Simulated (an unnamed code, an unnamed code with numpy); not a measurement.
Computed results, one entry a study.

**Carriers in HfO2**

Symmetry: Pnma, No. 62, orthorhombic system. Conventional cell: a = 5.527 Å, b = 3.294 Å, c = 6.454 Å, α = 90.00°, β = 90.00°, γ = 90.00°. Hf has 9 O at 2.12 to 2.53 Å nearest. Nearest to O lie 5 Hf at 2.17 to 2.53 Å. Nearest to O lie 4 Hf at 2.12 to 2.15 Å. Farther neighbours and most contacts between anions are not listed.

```yaml
method: DFT PBEsol, scalar-relativistic, plane waves, PAW; PAW set soft_1
program: the unnamed code and the unnamed code with numpy post-processing
settings_of_one_run: cutoff 600 eV, 4×6×4 k-mesh, fixed occupations, PAW set soft 1
cost: 5 runs, 2.4 min in all on 8 threads of Arm Neoverse V1, shared host (the runs of this entry)
notes: At 300 K and 1e18 cm⁻³ the holes give a Lorenz number of 2.43e-8 V²/K², against 1.86e-8 for one parabolic band: non-parabolic or further bands raise it, and so does an edge that the interpolation resolves poorly, so the value is rough. Semilocal functionals usually give gaps that are too small, and light masses that are too light along with them. Spin–orbit coupling is left out, which can shift and split bands of the heavier elements.
gap: 3.295 eV, direct
valence_band_maximum: Γ
conduction_band_minimum: Γ
electron_masses_m: 0.593, 0.678, 2.21
hole_masses_m: 0.469, 1.51, 3.12
seebeck_coefficient_at_300_k_n_type_1e19_cm_minus3_x_y_z: -286, -297, -287 µV/K
seebeck_coefficient_at_300_k_p_type_1e19_cm_minus3_x_y_z: 531, 498, 460 µV/K
```

HfO2 has a direct gap of 3.30 eV at this level, from Γ to Γ, with conductivity masses of 0.83 mₑ (from the curvature) for electrons and 0.96 mₑ for holes. The conduction valley is strongly anisotropic: its heaviest mass is 3.7 times its lightest.

[Launcher and loader lines and one remark on files are left out of these logs.]

[Logs are printed without paths, hosts, clocks, repeated set-up lines and the standing remarks that a program may print on its own settings, such as how far it seeks lower states.]

[Hosts, paths, dates, database ids (printed as entryN), source tags and the programs' standing remarks are cut or masked in the printed files.]
